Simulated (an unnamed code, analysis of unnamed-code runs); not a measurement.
Entries from a set of simulations; values are calculated unless marked as measured.

## Na4FeO3 (Cc): does an added hole stay on O?

The cell holds 64 atoms: 32 Na, 8 Fe and 24 O. Cell: a = 10.007 Å, b = 10.728 Å, c = 12.385 Å, α = 50.7°, β = 91.1°, γ = 73.3°. It derives from Na4FeO3 (space group Cc). Nearest the centre at fractional (0.523, 0.296, 0.496): O42 at 1.62 Å, Na32 at 1.63 Å, Na13 at 1.76 Å, O63 at 1.78 Å, Na8 at 1.88 Å, Na26 at 3.00 Å, Fe36 at 3.02 Å, Na3 at 3.14 Å. The cell carries charge +1.

| Property | Result |
| --- | --- |
| method | plane-wave PAW DFT, PBEsol+U; relaxation of all atoms of a supercell at fixed charge in a uniform background; PAW set soft_1 (and 2 further levels or steps) |
| program | unnamed code and analysis of the unnamed code runs 0.2.0 |
| settings of one run | cutoff 420 eV, 1×1×1 k-mesh, smearing width 0.01 eV, sites (41, 62), host order antiferromagnetic in the unit cell, high spin, PAW set soft 1, cell from the host's, relaxed in a run of its own, Hubbard terms Fe d U_eff 4.5 eV; O p U_eff 7 eV |
| cost | 2 runs, 7.5 min in all on 4 threads of Arm Neoverse V2, shared host (the runs of this entry) |
| notes | The cell carries charge +1 in a uniform background. The run is spin-polarised, with a total moment of 1.00 μB a cell (absolute 34.05). One k-point samples the zone, so gaps and level spacings can miss the band edges. |
| carrier trapped on the chosen site | no |
| size of the moment change on that site | 0.00 μB |

With PBEsol+U (4.5, 7 eV) (Fe d 4.5 eV, O p 7.0 eV) the hole does not stay on the chosen O atom: it is spread over 3.2 atoms in effect, so no hop between such sites was computed. The magnetic order was assumed and need not be the ground state; parallel spins on neighbours help a carrier to spread. The search for lower electronic states was switched off. The largest change of moment is on Fe, not on O: at this level the hole prefers other orbitals than those of the trial site.

[Hosts, paths, dates, database ids (printed as entryN), source tags and the programs' standing remarks are cut or masked in the printed files.]
